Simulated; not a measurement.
# V_K (site 2) in K3YF6 (P2_1/c), charge 0, part 2 of 2

Wanted: the geometry of V_K (site 2) at charge 0 in K3YF6 (P2_1/c), and the states that it brings. We take a cell of 60 host atoms with 1 K taken out.

Plane-wave PAW DFT, PBEsol; relaxation and single points of a defect supercell.

So far: Starting point; Geometry, PBEsol.

**3. Single point**

Level of this step: plane-wave PAW DFT, PBEsol; single point of a neutral defect supercell on the structure relaxed with PBEsol.

Defect states can disperse in a cell of this size, so the energy is taken again at a 2×2×2 shifted mesh, on the relaxed structure. This run also reports how far each state near the gap is spread, and the spin density at the nuclei.

The sampling is now a 2×2×2 shifted mesh.

File q0_M1.point/input.yaml:

```yaml
crystal:
  checkpoint: "../q0_M1.relax_smeared.run"
  host: checkpoint
basis:
  ecutwfc: 420
  xc_grid: 2
hamiltonian:
  xc: pbesol
kpoints:
  mp_grid: { grid: [2, 2, 2], shift: [0.5, 0.5, 0.5] }
magnetization:
  spin_polarized: true
  initial_magnetization: 1
  spin_locking: { lock_magnetization: hard }
scf:
  occupations: { method: fermi_dirac, width: 0.01 }
  max_iter: 80
output:
  forces: true
  eigenvalues: true
  charged_corrections:
    epsilon: [2.04, 2.03, 2.02]
    static_epsilon: [[8.87, 0.0, -5.17], [0.0, 8.32, 0.0], [-5.17, 0.0, 21.25]]
    defect_position: [0.425375, 0.127711, 0.742106]
  eigenstates: { localisation: true }
  populations: true
  efg: {}
  band_densities: [{ bands: [v1, v1] }, { bands: [c1, c1] }]
  write_density: true
  write_potential: true
  volumetric_format: npy
checkpoint:
  read: "../q0_M1.relax_smeared.run"
  write: "../q0_M1.point.run"
  compress: false
  write_wavefunctions: false
  write_every: 100000
```

Run with:

```console
> dft run input.yaml --threads 4 --pin off --max-ram 7536MiB --backend cpu --events-out ev --progress --plain --runs-dir out
```

Numbers of over 12 decimals in the logs are rounded to 6 here.

Output:

```text
[...]
crystal.checkpoint: the structure is that of <dir>, a `relax` run, at its step 5: its result, under pbesol at a charge of 0 e; 59 atoms read, 0 with a starting moment; crystal.structure_sha256 for this input is
Y: output.efg is read without spin–orbit coupling, which moves field gradients at and beside such atoms by some per cent and up to a factor of two; PAW files take it under magnetization.noncollinear and magnetization.spin_orbit
[...]
Crystal: 59 atoms, lattice volume = 1104.709 Å³
Basis set: ecut = 420 eV, 21597 PW (Γ), exchange–correlation on 192×128×150 points (8 copies of the dense FFT grid, shifted against one another)
Bands: 295, of which v1, the nominal top of the filled ones, is band 236 counted from 1 (235 counted from 0)
Symmetry: 1 space group operations
[...]
k-points: 4 of 8 (time reversal used)
[...]
Stability of the state it starts from, as read at its close in the collinear treatment: not read negative (Ritz values of 1 − χ₀K, real part plus size of imaginary part, from 0.99 to 1.0, by its mixing steps under no symmetry); [...]
Starting moments: Σ|m| = 1 μB on 59 of 59 sites; this step starts from the density that it was given
[...]
iter 1 solved again at ethr=2.18e-6 eV; its pass at ethr=3.10e-3 eV (dr2=1.03e-2 eV) is discarded
[...]
SCF iter  31: F=-77451.737023 eV  HF=-77451.737023 eV  |F-HF|=9.31e-10  |Δ(HF+E_count)|=  5.82e-11  Δρ=3.61e-7 (↑1.16e-7 ↓3.61e-7)  dr2=1.22e-9  dr2_m=4.08e-10  M=1.000 μB ∫|m|=1.080 μB  ethr=1.00e-12  ⟨swp⟩=4.0  Hψ=7824  notcnv=0
SCF 1 converged in 31 iterations: F = -77451.737023 eV  dr2 = 1.22e-9
[...]
WARN: The input density's exchange-correlation potential varies sharply where the density is thin. Do not read a vacuum level from v_tot or v_xc, or from such a field of the output density. [...]
SCF converged after 31 iterations
[...]
Magnetization: 1.0000 μB (236.0000 up, 235.0000 down)
Absolute magnetization: 1.0801 μB (∫|ρ↑−ρ↓|, with the PAW one-centre terms)
[...]
Per-site moments (μB) at R_I (Å): [(-8.517313985462692e-5, 1.085938), (2.356418067752365e-5, 1.055779), (-2.0076597228491307e-5, 1.074950), [... 56 left out ...]
Free energy (F): -77451.737023 eV
[...]
Internal energy: -77451.715910 eV  (E = F + TS)
E sigma→0 (E₀):  -77451.726467 eV
Entropy (-TS):   -0.021112 eV (-0.358 meV/atom)
Fermi energy:    0.611818 (↑ 4.072732, ↓ 0.611818) eV
[...]
--- Forces (eV/Å), atoms counted from 1 ---
  atom   1  K      0.00145703    -0.00270085     0.00164756
  atom   2  K      0.00099923     0.00725124    -0.00004443
  [... 10 atoms left out ...]
  atom  13  K      0.00015484     0.00338338    -0.00158130
  [... 2 atoms left out ...]
  atom  16  K     -0.00032338    -0.00233062     0.00466454
  [... 14 atoms left out ...]
  atom  31  F     -0.00571051     0.00005031     0.00524411
  [... 2 atoms left out ...]
  atom  34  F     -0.00281907    -0.00094799     0.00205776
  [... 2 atoms left out ...]
  atom  37  F      0.00173944    -0.00300903    -0.00088222
  [... 2 atoms left out ...]
  atom  40  F      0.00013910    -0.00025991     0.00250771
  [... 2 atoms left out ...]
  atom  43  F     -0.00396384     0.00234650    -0.00345204
  [... 5 atoms left out ...]
  atom  49  F     -0.00425418    -0.00035232     0.00641225
  [... 4 atoms left out ...]
  atom  54  F      0.00111067     0.00706354     0.00315061
  [... 3 atoms left out ...]
  atom  58  F      0.00086720    -0.00100242    -0.00326617
  [... 1 atom left out ...]
  max |Σ_I F_I| component: 8.14e-6 eV/Å
--- PAW observables at the nuclei: V_zz in 10²¹ V/m², potentials from the cell's mean, atoms counted from 1 ---
  [... 24 lines on atoms farther from the defect left out ...]
  atom  13  K  V_zz =    -0.953136   η = 0.7132   by run symmetry: allowed
            electrostatic potential = -2064.228708 V   contact ρ = 34665.057814 e/Å³   contact ρ_s (e/Å³): all electrons -0.005828, valence -0.005124
  [... 4 lines on atoms farther from the defect left out ...]
  atom  16  K  V_zz =    -1.155783   η = 0.6302   by run symmetry: allowed
[...]
atom  31  F  V_zz =    +1.322182   η = 0.6825   by run symmetry: allowed
[...]
atom  34  F  V_zz =    +2.176986   η = 0.5294   by run symmetry: allowed
[...]
atom  37  F  V_zz =    +2.991534   η = 0.3025   by run symmetry: allowed
[...]
atom  40  F  V_zz =    +0.740871   η = 0.9662   by run symmetry: allowed
[...]
atom  43  F  V_zz =    -0.840544   η = 0.8346   by run symmetry: allowed
[...]
atom  49  F  V_zz =    +0.647653   η = 0.7263   by run symmetry: allowed
[...]
atom  54  F  V_zz =    +2.035010   η = 0.1706   by run symmetry: allowed
[...]
atom  58  F  V_zz =    +0.770310   η = 0.6703   by run symmetry: allowed
[...]
--- Band table (eV; the first three rows and the last of 8) ---
[...]
[... further k-points left out ...]
--- Löwdin populations: 59 sites ---
  site symbol       q [e]    m [muB]
     0      K      8.1391    -0.0004
     1      K      8.1350    -0.0003
  [... 10 atoms left out ...]
    12      K      8.1399    -0.0001
  [... 2 atoms left out ...]
    15      K      8.1409     0.0000
  [... 14 atoms left out ...]
    30      F      7.5582     0.0488
  [... 2 atoms left out ...]
    33      F      7.5478     0.0693
  [... 2 atoms left out ...]
    36      F      7.5343     0.0898
  [... 2 atoms left out ...]
    39      F      7.5788     0.0295
  [... 2 atoms left out ...]
    42      F      7.5763     0.0333
  [... 5 atoms left out ...]
    48      F      7.5814     0.0201
  [... 4 atoms left out ...]
    53      F      7.5418     0.0711
  [... 3 atoms left out ...]
    57      F      7.5902     0.0070
  [... 1 atom left out ...]
  spilling = 0.003557 (of n_electrons = 471.000000)
--- Band densities, each state counted as filled ---
  window                                       electrons  max residual (eV)  cut levels
  bands: [v1, v1]                    1.000000 + 1.000000             5.4e-9           0
  bands: [c1, c1]                    1.000000 + 1.000000             1.1e-5           0
```

It took 3.1 min on 4 threads of Intel Xeon 6975P-C (Granite Rapids), shared host; peak memory 6.1 GiB.

Under PBEsol at a 2×2×2 shifted mesh the largest force component on this structure is 0.02 eV/Å.

From eigenstates.tsv, first k-point; energies on the run's zero. The participation number counts the atoms that a state is spread over, of 59; bands count from 0.

```
spin  band  energy (eV)  occupation  participation  largest share on  share
down   230        0.564        0.99           15.0               F27   0.13
down   231        0.573        0.98           20.5               F39   0.08
down   232        0.579        0.96           24.1               F47   0.08
down   233        0.593        0.87           19.1               F38   0.11
down   234        0.602        0.73           15.4               F34   0.14
down   235        0.610        0.56           18.5               F37   0.10
down   236        7.883        0.00           52.9               F54   0.03
down   237        8.060        0.00           54.2               F31   0.03
down   238        8.975        0.00           37.6               Y19   0.05
down   239        9.093        0.00           35.0               Y22   0.09
down   240        9.165        0.00           27.4               Y21   0.08
  up   230        0.501        1.00           28.2               F53   0.07
  up   231        0.507        1.00           20.0               F46   0.11
  up   232        0.513        1.00           18.9               F53   0.14
  up   233        0.521        1.00           22.3               F51   0.08
  up   234        0.525        1.00           18.3               F36   0.10
  up   235        0.533        1.00           21.4               F36   0.10
  up   236        7.876        0.00           52.6               F54   0.03
  up   237        8.054        0.00           54.1               F31   0.03
  up   238        8.965        0.00           37.3               Y19   0.05
  up   239        9.086        0.00           35.7               Y22   0.09
  up   240        9.160        0.00           27.7               Y21   0.08
```

Löwdin populations of the atoms near the centre, and their excess over far atoms of the same element, which can also hold differences between inequivalent host sites (the log counts sites from 0):

```
atom  distance from the centre (Å)  electrons  excess
 F31                          2.86      7.558  -0.026
 F54                          2.89      7.542  -0.042
 F37                          2.90      7.534  -0.050
 F34                          3.03      7.548  -0.036
 F40                          3.30      7.579  -0.005
 F58                          3.33      7.590   0.006
 F49                          3.41      7.581  -0.003
 K13                          3.52      8.140  -0.003
```

The largest moments in the atoms' spheres: F37 0.08, F54 0.07, F34 0.06, F38 0.06, F47 0.06, F31 0.04 μB.

Contact couplings A = (2/3) μ0 ge μB gN μN ρs / (2S h), for each element's most abundant magnetic isotope:

```
atom  isotope  distance from the centre (Å)  contact spin density (e/Å³)  A (MHz)
 F37      19F                          2.90                       0.0122      7.6
 F54      19F                          2.89                       0.0102      6.3
 F47      19F                          5.51                      0.00961      6.0
 F34      19F                          3.03                      0.00954      6.0
 F38      19F                          5.15                      0.00926      5.8
 F25      19F                          5.48                      0.00715      4.5
 F55      19F                          5.57                      0.00685      4.3
 F26      19F                          5.53                      0.00670      4.2
 F31      19F                          2.86                      0.00654      4.1
 F28      19F                          5.16                      0.00549      3.4
```

Spin density in the ab plane at fractional z = 0.742, through the centre, with atoms of K and F within 0.45 Å of it.

Ten even steps from '0' (0.00 e/Å³) to '9' (0.10 e/Å³), each cell a mean:
```
0000000000000000000001000000000000000000
0000000000000000000038320000000000000000
0000000000000000000168930000000000000000
0000000000000000000011310000000000000000
0000000000000000000000000000000000000000
0000000000000000000000000000000000000000
0000000000110000000000000000000000000000
0000000000220000000000000000000000000000
0000000000000000000000000000000000110000
0000000000000000000000000000000001330000
0000000000000000000000000000000001100000
0000000000000000000000000000000000000000
0000000000000000000000000000000000000000
0000000000000000000000001100000000000000
0000000000000000000000002200000000000000
0000000000000000000000012000000000000000
0000000000000000000000012000000000000000
0000000110000000000000000000000000000000
0000000000000000000000000000000000000000
0000000000000000000000000000000000000000
0000000000000000000000000000000000000000
0000000000000000000000000000000000000000
0000000000000000000000000000000000000110
0000000000000000000000000000000000000210
```
Columns run along a (14.2 Å), rows up along b (9.1 Å). Atoms in or near the plane, at fractional coordinates: K at (0.11, 0.94), K at (0.44, 0.61), K at (0.78, 0.28), K at (0.09, 0.46), K at (0.75, 0.80), F at (0.28, 0.65), F at (0.62, 0.35), F at (0.95, 0.99), F at (0.18, 0.26), F at (0.53, 0.90), F at (0.84, 0.59).

Valence density in the ab plane at fractional z = 0.742, through the centre, with atoms of K and F within 0.45 Å of it. It is the smooth field of the valence electrons, not physical close to the nuclei.

Ten steps, logarithmic in the rise over the least value, from '0' (0 e/Å³) to '9' (10 e/Å³), each cell a mean:
```
1257876310000000000135542100000000247874
1367875200000000000268863100012221135542
1356763100000000001479963100245542112210
0134431000000000001468741001467763100000
0011100000111000001244310003678763100000
0000000001333100011221100013677752000000
0000000014675311234321000012566421111000
0000000136886313566531000001233223442100
0000000136885224777641000000011146874200
0011221124542125787631000000000269984200
0134543112211025676410000000000368863100
1357764200000013443100000000000245531000
2578874100000001110000012221000122210000
2577763100000000000000135542001111100000
2466532111000000000001368852113443100000
1233222443200000000001478742246764200000
0011125775210000000001366531367875200000
0000148996210000000001233211467774100000
0000147974200000000000011001367652000000
0000135542000000000000000001234421000000
0000112210000000000000000000111100000111
1000111100000000000000000000000000012333
2112443200000000000000000000000000025664
2135665310000000000001221000000000147985
```
Columns run along a (14.2 Å), rows up along b (9.1 Å). Atoms in or near the plane, at fractional coordinates: K at (0.11, 0.94), K at (0.44, 0.61), K at (0.78, 0.28), K at (0.09, 0.46), K at (0.75, 0.80), F at (0.28, 0.65), F at (0.62, 0.35), F at (0.95, 0.99), F at (0.18, 0.26), F at (0.53, 0.90), F at (0.84, 0.59).

Electrostatic potential energy in the ab plane at fractional z = 0.742, through the centre, with atoms of K and F within 0.45 Å of it. With pseudopotentials it is smooth inside the atoms' cores, unlike the true potential.

Ten even steps from '0' (-38 eV) to '9' (9 eV), each cell a mean:
```
9850003799999999999998689999999999983149
9730004899999999999961049999998889998799
9851147899999999999930059999864468999999
9876688999999999999942489998620037999999
9998999999999999999998999997300037999999
9999999999999999999999999997300158999999
9999999999547999876789999998533689999999
9999999995105998521478999998878899899999
9999999994127986100268999999999995238999
9998889998689984000379999999999960018999
9986568999999985213689999999999951159999
9741026899999988667899999999999997799999
8510016899999999899999999999999999999999
8500037999999999999999997799999999999999
8632479999999999999999951279987668899999
9877899989999999999999930289863126899999
9999997327999999999999965799730004899999
9999982006999999999999999998620016899999
9999982128999999999999999998731258999999
9999997689999999999999999999876789999999
9999999999999999999999999999998999999999
9999999999999999999999999999999999999999
9998767899999999999999999999999999998448
9974114799999999999999999999999999993017
```
Columns run along a (14.2 Å; values clipped at the 3rd and 97th percentile), rows up along b (9.1 Å). Atoms in or near the plane, at fractional coordinates: K at (0.11, 0.94), K at (0.44, 0.61), K at (0.78, 0.28), K at (0.09, 0.46), K at (0.75, 0.80), F at (0.28, 0.65), F at (0.62, 0.35), F at (0.95, 0.99), F at (0.18, 0.26), F at (0.53, 0.90), F at (0.84, 0.59).

From the caveats of place-levels on the PBEsol run of this state at a 2×2×2 shifted mesh, each cut to its opening words:

- charge 0 (1 μB): its displacements don't fall off away from the defect: farther atoms stand 0.054 Å off the host's places

**4. Summary of results**

| Item | Value |
| --- | --- |
| charge | 0 |
| total moment | 1.00 μB, locked in the input |
| energy gained in the first finished relaxation of this state as set up | 0.84 eV, from the randomly displaced start |
| largest displacement from the ideal sites | 0.47 Å |
| atoms nearest to the centre | F 2.86, F 2.89, F 2.90, F 3.03, F 3.30, F 3.33 Å |
| states at the filling edge | filled in part |
| largest moment in an atom's sphere | 0.08 μB on F37 |

In words: At charge 0 the cell relaxes by 0.84 eV from its start (a figure that depends in part on that start) in its first finished relaxation; after the last one (PBEsol) atoms stand up to 0.47 Å from the ideal sites. place-levels (PBEsol) holds charge 0 at 1 μB, and puts (+1/0) at 0.00 eV (with band filling) and (0/−1) at 0.10 eV above the valence top, with a gap of 6.62 eV. The energy fell by 0.843 eV from the randomly displaced start; against the sites as typed, F40 ends farthest off, by 0.47 Å, once the mean shift is taken out. Under PBEsol at a 2×2×2 shifted mesh, some levels at the filling edge are filled in part, under a smearing of 0.01 eV. Under PBEsol the spin or a carrier reads as spread out; as far as it is, those hyperfine couplings shrink as the cell grows and aren't those of a centre alone. Fixed occupations did not converge here, and a width of 0.01 eV did. What this leaves open: PBEsol makes the gap too small and tends to spread out bound carriers.

[Logs are printed without paths, hosts, clocks, repeated set-up lines and the standing remarks that a program may print on its own settings, such as how far it seeks lower states.]

[Hosts, paths, dates, database ids (printed as entryN), source tags and the programs' standing remarks are cut or masked in the printed files.]

[A defect's name tells the site on which it was built; relaxed atoms can leave that site.]

[For some hosts the program warned that the k-mesh of the response run may be too coarse for force constants and the static dielectric constant; such warnings are not shown here.]
